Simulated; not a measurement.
**BaCa2As2 (model structure): convergence and level of theory in optics**

Settings are changed, step by step, from a base run on BaCa2As2 (model structure). The cell was made here by substitution or stacking, whether or not such a phase is known. It was built so: All Mg replaced by Ca and P replaced by As in the P-3m1 structure of BaMg2P2.

Program: an electronic-structure code. Level of theory: DFT, PBE, plane-wave PAW, default files, scalar-relativistic, independent-particle optical response without local fields. Results are calculated unless marked as measured.

### Step 1. The structure

Symmetry: P-3m1, No. 164, trigonal system. The conventional cell has a = 4.895 Å, b = 4.895 Å, c = 8.534 Å, α = 90.00°, β = 90.00°, γ = 120.00°. Nearest to Ba lie 6 As at 3.69 Å. Nearest to As lie 4 Ca at 2.93 to 2.95 Å and 3 Ba at 3.69 Å. Ca has 4 As at 2.93 to 2.95 Å nearest. All Mg replaced by Ca and P replaced by As in the P-3m1 structure of BaMg2P2. Farther neighbours are not listed.

### Step 2. Relaxation

Spectra hang on bond lengths, so the cell is first brought to its minimum.

This step: DFT, PBE, plane-wave PAW, default files, scalar-relativistic, relaxation.

File input.yaml:

```yaml
crystal:
  lattice:
    - [4.8947606, 0.0, 0.0]
    - [-2.4473803, 4.23898703, 0.0]
    - [0.0, 0.0, 8.53416457]
  atoms:
    - { symbol: Ba, position: [0.0, 0.0, 0.0] }
    - { symbol: As, position: [0.33333333, 0.66666667, 0.27875147] }
    - { symbol: As, position: [0.66666667, 0.33333333, 0.72124853] }
    - { symbol: Ca, position: [0.33333333, 0.66666667, 0.62186273] }
    - { symbol: Ca, position: [0.66666667, 0.33333333, 0.37813727] }
kpoints:
  mp_grid: { grid: [5, 5, 3] }
scf:
  occupations: { method: fermi_dirac, width: 0.05 }
hamiltonian:
  xc: pbe
  pseudopotentials: { kind: paw }
output:
  forces: true
  stress: true
relax:
  f_tol: 0.02
  max_steps: 50
  cell: {}
```

Command:

```console
dft run input.yaml --threads 4 --pin off --max-ram 8192MiB --backend cpu --events-out ev --progress --plain --runs-dir out
```

Numbers of over 12 decimals in the logs are rounded to 6 here.

What it wrote:

```text
Engine: dft, x86_64-unknown-linux-gnu
Pseudopotentials: kind: paw
Pseudopotential: Ba, paw, valence charge 10, recommended cutoff 420 eV (normal), Ba.paw
Pseudopotential: As, paw, valence charge 15, recommended cutoff 420 eV (normal), As.paw
Pseudopotential: Ca, paw, valence charge 10, recommended cutoff 420 eV (normal), Ca.paw
Functional definition: PBE
  parameter kappa = 0.804
[...]
cell:  # Å, volume = 166.1764 Å³
    - [4.889808, 0, -3.8058920059635425e-17]
    - [-2.444904, 4.234698, 9.514730014908849e-18]
    - [-6.635688923284638e-17, -1.9155583930585028e-17, 8.025184]
  atoms:
    - { symbol: Ba, position: [0, 0, 0] }
    - { symbol: As, position: [0.333333, 0.666667, 0.255671] }
    - { symbol: As, position: [0.666667, 0.333333, 0.744329] }
    - { symbol: Ca, position: [0.333333, 0.666667, 0.637707] }
    - { symbol: Ca, position: [0.666667, 0.333333, 0.362293] }
[key lines of the parts left out:]
SCF converged after 4 iterations
Free energy (F): -19301.499267 eV
Fermi energy:    6.865917 eV
P = ⅓ Tr σ = 0.0051 GPa (0.051 kbar)
```

The job ended after 5.8 s (4 threads of Intel Xeon Platinum 8488C (Sapphire Rapids), shared host; peak memory 0.62 GiB).

The steps of the relaxation:

| step | energy less that of the first step (eV) | largest force component (eV/Å) | pressure (GPa) | volume (Å³) |
| --- | --- | --- | --- | --- |
| 1 | 0.0000 | 0.7345 | -1.02 | 177.07 |
| 2 | -0.2419 | 0.1108 | -0.91 | 170.79 |
| 3 | -0.2598 | 0.0269 | -0.15 | 166.95 |
| 4 | -0.2605 | 0.0133 | 0.01 | 166.13 |
| 5* | -0.2600 | 0.0133 | 0.01 | 166.13 |
| 6 | -0.2601 | 0.0025 | 0.01 | 166.18 |
| 7* | -0.2601 | 0.0025 | 0.01 | 166.18 |

Relaxation steps marked * repeat the geometry before them on a plane-wave basis chosen anew for their cell, so energy and pressure can jump there.

The run keeps the 12 symmetry operations that it works with, so distortions that break them were not tested.

| conventional cell, symmetrised | before | after | change |
| --- | --- | --- | --- |
| a (Å) | 4.895 | 4.890 | -0.1 % |
| b (Å) | 4.895 | 4.890 | -0.1 % |
| c (Å) | 8.534 | 8.025 | -6.0 % |
| volume (Å³/atom) | 35.41 | 33.24 | -6.2 % |

The atoms that moved most (Å, as changes of fractional coordinates times the final cell):

| atom | dx | dy | dz | length |
| --- | --- | --- | --- | --- |
| As2 | 0.000 | 0.000 | -0.185 | 0.185 |
| As3 | 0.000 | 0.000 | 0.185 | 0.185 |
| Ca4 | 0.000 | 0.000 | 0.127 | 0.127 |
| Ca5 | 0.000 | 0.000 | -0.127 | 0.127 |

Final coordinates:

```xyz
5
Lattice="4.8898 0.0000 0.0000 -2.4449 4.2347 0.0000 0.0000 0.0000 8.0252" Properties=species:S:1:pos:R:3 pbc="T T T"
Ba    0.0000    0.0000    0.0000
As    0.0000    2.8231    2.0518
As    2.4449    1.4116    5.9734
Ca    0.0000    2.8231    5.1177
Ca    2.4449    1.4116    2.9075
```

The relaxation ends with a largest force component of 0.0025 eV/Å and a pressure of 0.01 GPa.

### Step 3. Spectrum

The spectrum is a sum over vertical transitions between filled and empty bands at the fixed density, so many empty bands are needed.

This step: DFT, PBE, plane-wave PAW, default files, scalar-relativistic, independent-particle optical response without local fields.

File input.yaml:

```yaml
crystal:
  lattice:
    - [4.8898083771, 0.0, 0.0]
    - [-2.4449041885, 4.2346982742, 0.0]
    - [0.0, 0.0, 8.025184443]
  atoms:
    - { symbol: Ba, position: [0.0, 0.0, 0.0] }
    - { symbol: As, position: [0.3333333333, 0.6666666667, 0.2556711994] }
    - { symbol: As, position: [0.6666666667, 0.3333333333, 0.7443288006] }
    - { symbol: Ca, position: [0.3333333333, 0.6666666667, 0.6377072594] }
    - { symbol: Ca, position: [0.6666666667, 0.3333333333, 0.3622927406] }
kpoints:
  mp_grid: { grid: [5, 5, 3] }
scf:
  occupations: { method: fixed }
hamiltonian:
  xc: pbe
  pseudopotentials: { kind: paw }
output:
  optics:
    e_range: [0, 22]
    de: 0.05
    sigma: 0.15
    nscf_kmesh: { grid: [9, 9, 4] }
    bands: { spectra_wanted_up_to: 22 }
```

What it wrote:

```text
[...]
Crystal: 5 atoms, lattice volume = 166.176 Å³
Basis set: ecut = 420 eV, 3261 PW (Γ)
Bands: 36, of which v1, the nominal top of the filled ones, is band 30 counted from 1 (29 counted from 0)
[...]
k-points: 12 of 75
[...]
SCF 1 converged in 10 iterations: F = -19301.499296 eV  dr2 = 2.48e-12
[...]
SCF converged after 10 iterations
Free energy (F): -19301.499296 eV
[...]
Fermi energy:    6.093229 eV
[...]
(head of the table of spectra)
# eps_inf(xx yy zz) = 8.133697 8.133697 8.419017
# eps_inf_bands = all
# eps_inf_summed_bands(xx yy zz) = 8.115978 8.115978 8.401123
# eps_inf_completed(xx yy zz) = 8.133697 8.133697 8.419017
# k_sum = mesh_cells
# eps2_relative_error = 0.0008
# eps_inf_relative_error = 0.0038
# f_sum_n_eff(xx yy zz) = 35.768015 35.768015 35.741905 of n_electrons = 60.000000
# f_sum_n_eff_momentum_only(xx yy zz) = 31.660095 31.660095 31.682351
# n_bands = 117
# n_bands_set_by = photon_energy
# valid_up_to_ev = 28.019192
# evaluated_top_ev = 71.850000
# all_electron_strengths = true
# band_completion = completed
# lanczos_steps = 5
# wanted_up_to_ev = 22.000000
# change_inside_cells = 0.0001 (estimated)
```

Wall time 78 s (4 threads); peak memory 2.7 GiB; 5.1 min of CPU time.

Read-outs, printed or worked out from the files:

| Property | Result |
| --- | --- |
| electronic dielectric constant ε∞, mean over x, y and z (by symmetry where fewer were run) | 8.229 |
| absorption onset, first axis (α over 10⁴ cm⁻¹, or the direct gap if that lies higher) | 1.553 eV |
| main peak of Im epsilon, first axis | 3.908 eV |
| centre of weight of the strongest loss peak in the window | 18.74 eV |
| photocurrent from vertical transitions in a film 500 nm thick on a perfect mirror (two passes), AM1.5G, no front reflection, all carriers collected | 27.11 mA/cm² |
| least direct gap on the mesh | 1.553 eV |
| bands summed | 117 |
| spectra valid up to | 28.02 eV |
| program's estimate of the k-sum error in Im epsilon | 0.08 % |
| electrons in the f-sum | 35.77 |

The Im ε has structure finer than the step of the table below, so its rows give means over 1 eV, whole bins alone (the curve runs from 0 to 22 eV). Peaks (eV: height): E ∥ x or y 3.2: 9.05, 3.9: 10.3, 5.4: 8.90, 17.6: 1.76; E ∥ z 3.0: 16.1, 4.0: 10.0.

The Im ε by photon energy; means over each step:

| photon energy (eV) | E ∥ x or y | E ∥ z |
| --- | --- | --- |
| 1 | 0.0765 | 6.1e-4 |
| 2 | 4.42 | 3.78 |
| 3 | 8.05 | 13.1 |
| 4 | 9.24 | 8.58 |
| 5 | 8.21 | 5.89 |
| 6 | 5.26 | 3.90 |
| 7 | 2.34 | 2.37 |
| 8 | 1.63 | 2.36 |
| 9 | 0.949 | 1.10 |
| 10 | 1.19 | 1.06 |
| 11 | 0.683 | 0.659 |
| 12 | 0.560 | 0.691 |
| 13 | 0.433 | 0.444 |
| 14 | 0.729 | 0.556 |
| 15 | 0.815 | 0.864 |
| 16 | 0.564 | 0.906 |
| 17 | 1.03 | 0.848 |
| 18 | 1.04 | 0.759 |
| 19 | 0.451 | 0.544 |
| 20 | 0.377 | 0.446 |
| 21 | 0.201 | 0.165 |

### Step 4. Sum at the mesh points, 8×8×4

How good is the plain sum over mesh points?

input.yaml, as its differences from that of step 3:

```diff
@@ -23,3 +23,4 @@
     sigma: 0.15
-    nscf_kmesh: { grid: [9, 9, 4] }
+    nscf_kmesh: { grid: [8, 8, 4] }
+    kdotp_interpolation: "off"
     bands: { spectra_wanted_up_to: 22 }
```

What it wrote:

```text
[...]
Crystal: 5 atoms, lattice volume = 166.176 Å³
Basis set: ecut = 420 eV, 3261 PW (Γ)
Bands: 36, of which v1, the nominal top of the filled ones, is band 30 counted from 1 (29 counted from 0)
[...]
k-points: 12 of 75
[...]
SCF 1 converged in 10 iterations: F = -19301.499296 eV  dr2 = 2.48e-12
[...]
SCF converged after 10 iterations
Free energy (F): -19301.499296 eV
[...]
Fermi energy:    6.093229 eV
[...]
(head of the table of spectra)
# eps_inf(xx yy zz) = 8.154807 8.154807 8.441597
# eps_inf_bands = all
# eps_inf_summed_bands(xx yy zz) = 8.137085 8.137085 8.423705
# eps_inf_completed(xx yy zz) = 8.154807 8.154807 8.441597
# k_sum = mesh_points (output.optics.kdotp_interpolation: off)
# eps_inf_relative_error = 0.0052
# f_sum_n_eff(xx yy zz) = 35.760907 35.760907 35.733867 of n_electrons = 60.000000
# f_sum_n_eff_momentum_only(xx yy zz) = 31.663981 31.663981 31.690128
# n_bands = 117
# n_bands_set_by = photon_energy
# valid_up_to_ev = 28.019192
# evaluated_top_ev = 71.300000
# all_electron_strengths = true
# band_completion = completed
# lanczos_steps = 5
# wanted_up_to_ev = 22.000000
```

Run time: 12 s. Hardware: 4 threads; peak memory 1 GiB.

This step gave:

```
electronic dielectric constant ε∞, mean over x, y and z (by symmetry where fewer were run) : 8.250
least direct gap on the mesh                                                               : 1.512 eV
electrons in the f-sum                                                                     : 35.76
```

The sum runs over mesh points 0.20 Å⁻¹ apart with no interpolation, so peaks are partly noise of the mesh and static values carry its error.

The Im ε, E ∥ x or y has structure finer than the step of the table below, so its rows give means over 1 eV, whole bins alone (the curve runs from 0 to 22 eV). Peaks (eV: height): base run 3.2: 9.05, 3.9: 10.3, 5.4: 8.90, 17.6: 1.76; sum at the mesh points, 8×8×4 3.3: 9.14, 4.0: 10.9, 5.3: 9.01, 17.5: 1.70.

The runs together, line E ∥ x or y. Table of Im ε, E ∥ x or y by photon energy; means over each step:

| photon energy (eV) | base run | sum at the mesh points, 8×8×4 |
| --- | --- | --- |
| 1 | 0.0765 | 0.122 |
| 2 | 4.42 | 4.36 |
| 3 | 8.05 | 8.11 |
| 4 | 9.24 | 9.23 |
| 5 | 8.21 | 8.20 |
| 6 | 5.26 | 5.27 |
| 7 | 2.34 | 2.31 |
| 8 | 1.63 | 1.65 |
| 9 | 0.949 | 0.941 |
| 10 | 1.19 | 1.19 |
| 11 | 0.683 | 0.681 |
| 12 | 0.560 | 0.556 |
| 13 | 0.433 | 0.431 |
| 14 | 0.729 | 0.732 |
| 15 | 0.815 | 0.812 |
| 16 | 0.564 | 0.570 |
| 17 | 1.03 | 1.03 |
| 18 | 1.04 | 1.03 |
| 19 | 0.451 | 0.443 |
| 20 | 0.377 | 0.375 |
| 21 | 0.201 | 0.202 |

ε∞ goes from 8.23 to 8.25, the least direct gap goes from 1.55 to 1.51 eV and the centre of weight of the strongest loss peak stays at 18.7 eV, in 15 % of the base run's time.

### Step 5. Norm-conserving files

Norm-conserving potentials need a higher cutoff and treat the core region otherwise than PAW, so they check the potentials.

This step: DFT, PBE, plane waves, norm-conserving files, scalar-relativistic, independent-particle optical response without local fields.

input.yaml, as its differences from that of step 4:

```diff
@@ -17,3 +17,3 @@
   xc: pbe
-  pseudopotentials: { kind: paw }
+  pseudopotentials: { kind: nc }
 output:
@@ -23,4 +23,3 @@
     sigma: 0.15
-    nscf_kmesh: { grid: [8, 8, 4] }
-    kdotp_interpolation: "off"
+    nscf_kmesh: { grid: [9, 9, 4] }
     bands: { spectra_wanted_up_to: 22 }
```

What it wrote:

```text
[...]
Crystal: 5 atoms, lattice volume = 166.176 Å³
Basis set: ecut = 1142.878222 eV, 14583 PW (Γ)
Bands: 36, of which v1, the nominal top of the filled ones, is band 30 counted from 1 (29 counted from 0)
[...]
k-points: 12 of 75
[...]
SCF 1 converged in 10 iterations: F = -8646.786321 eV  dr2 = 6.01e-9
[...]
SCF converged after 10 iterations
Free energy (F): -8646.786321 eV
[...]
Fermi energy:    6.220358 eV
[...]
(head of the table of spectra)
# eps_inf(xx yy zz) = 8.128915 8.128915 8.415647
# eps_inf_bands = all
# eps_inf_summed_bands(xx yy zz) = 8.103189 8.103189 8.389756
# eps_inf_completed(xx yy zz) = 8.128915 8.128915 8.415647
# k_sum = mesh_cells
# eps2_relative_error = 0.0007
# eps_inf_relative_error = 0.0037
# f_sum_n_eff(xx yy zz) = 37.836269 37.836269 37.818158 of n_electrons = 60.000000
# f_sum_n_eff_momentum_only(xx yy zz) = 42.058743 42.058743 42.064271
# n_bands = 117
# n_bands_set_by = photon_energy
# valid_up_to_ev = 28.035133
# evaluated_top_ev = 71.850000
# band_completion = completed
# lanczos_steps = 9
# wanted_up_to_ev = 22.000000
# change_inside_cells = 0.0001 (estimated)
```

Run time: 2.4 min. Hardware: 4 threads; peak memory 3.9 GiB; 9 min of CPU time.

Read-outs, printed or worked out from the files:

```
electronic dielectric constant ε∞, mean over x, y and z (by symmetry where fewer were run)                                                          : 8.224
absorption onset, first axis (α over 10⁴ cm⁻¹, or the direct gap if that lies higher)                                                               : 1.554 eV
main peak of Im epsilon, first axis                                                                                                                 : 3.906 eV
centre of weight of the strongest loss peak in the window                                                                                           : 18.75 eV
photocurrent from vertical transitions in a film 500 nm thick on a perfect mirror (two passes), AM1.5G, no front reflection, all carriers collected : 27.08 mA/cm²
least direct gap on the mesh                                                                                                                        : 1.554 eV
spectra valid up to                                                                                                                                 : 28.04 eV
program's estimate of the k-sum error in Im epsilon                                                                                                 : 0.07 %
electrons in the f-sum                                                                                                                              : 37.84
```

The runs together, line E ∥ x or y. The Im ε, E ∥ x or y by photon energy; read off at these points:

| photon energy (eV) | base run | norm-conserving files |
| --- | --- | --- |
| 1.00 | 0 | 0 |
| 1.50 | 1.02 | 1.01 |
| 2.00 | 4.53 | 4.50 |
| 2.50 | 6.49 | 6.48 |
| 3.00 | 8.43 | 8.41 |
| 3.25 | 9.05 | 9.02 |
| 3.50 | 7.77 | 7.76 |
| 3.90 | 10.3 | 10.3 |
| 4.00 | 10.1 | 10.1 |
| 4.50 | 8.33 | 8.29 |
| 5.00 | 7.65 | 7.62 |
| 5.40 | 8.90 | 8.87 |
| 5.50 | 8.49 | 8.46 |
| 6.00 | 4.87 | 4.87 |
| 6.50 | 3.27 | 3.27 |
| 7.00 | 2.50 | 2.48 |
| 7.50 | 1.57 | 1.57 |
| 8.00 | 1.67 | 1.67 |
| 8.50 | 1.35 | 1.33 |
| 9.00 | 0.777 | 0.766 |
| 9.50 | 0.930 | 0.928 |
| 10.00 | 1.31 | 1.30 |
| 10.50 | 0.986 | 0.965 |
| 11.00 | 0.654 | 0.645 |
| 11.50 | 0.572 | 0.564 |
| 12.00 | 0.595 | 0.589 |
| 12.50 | 0.479 | 0.475 |
| 13.00 | 0.448 | 0.439 |
| 13.50 | 0.392 | 0.387 |
| 14.00 | 0.756 | 0.758 |
| 14.50 | 0.972 | 0.983 |
| 15.00 | 0.969 | 0.983 |
| 15.50 | 0.314 | 0.314 |
| 16.00 | 0.610 | 0.616 |
| 16.50 | 0.743 | 0.756 |
| 17.00 | 0.989 | 1.01 |
| 17.50 | 1.71 | 1.75 |
| 18.00 | 0.821 | 0.855 |
| 18.50 | 0.590 | 0.615 |
| 19.00 | 0.407 | 0.417 |
| 19.50 | 0.288 | 0.291 |
| 20.00 | 0.358 | 0.374 |
| 20.50 | 0.373 | 0.379 |
| 21.00 | 0.163 | 0.159 |
| 21.50 | 0.147 | 0.148 |
| 22.00 | 0.174 | 0.181 |

ε∞ hardly moves (8.229 to 8.224), the least direct gap stays at 1.55 eV, the onset stays at 1.55 eV and the main peak stays at 3.91 eV, at 1.8 times the base run's time.

(Part 1 of 2 ends here.)

[Logs are printed without paths, hosts, clocks, repeated set-up lines and the standing remarks that a program may print on its own settings, such as how far it seeks lower states.]

[Hosts, paths, dates, database ids (printed as entryN), source tags and the programs' standing remarks are cut or masked in the printed files.]
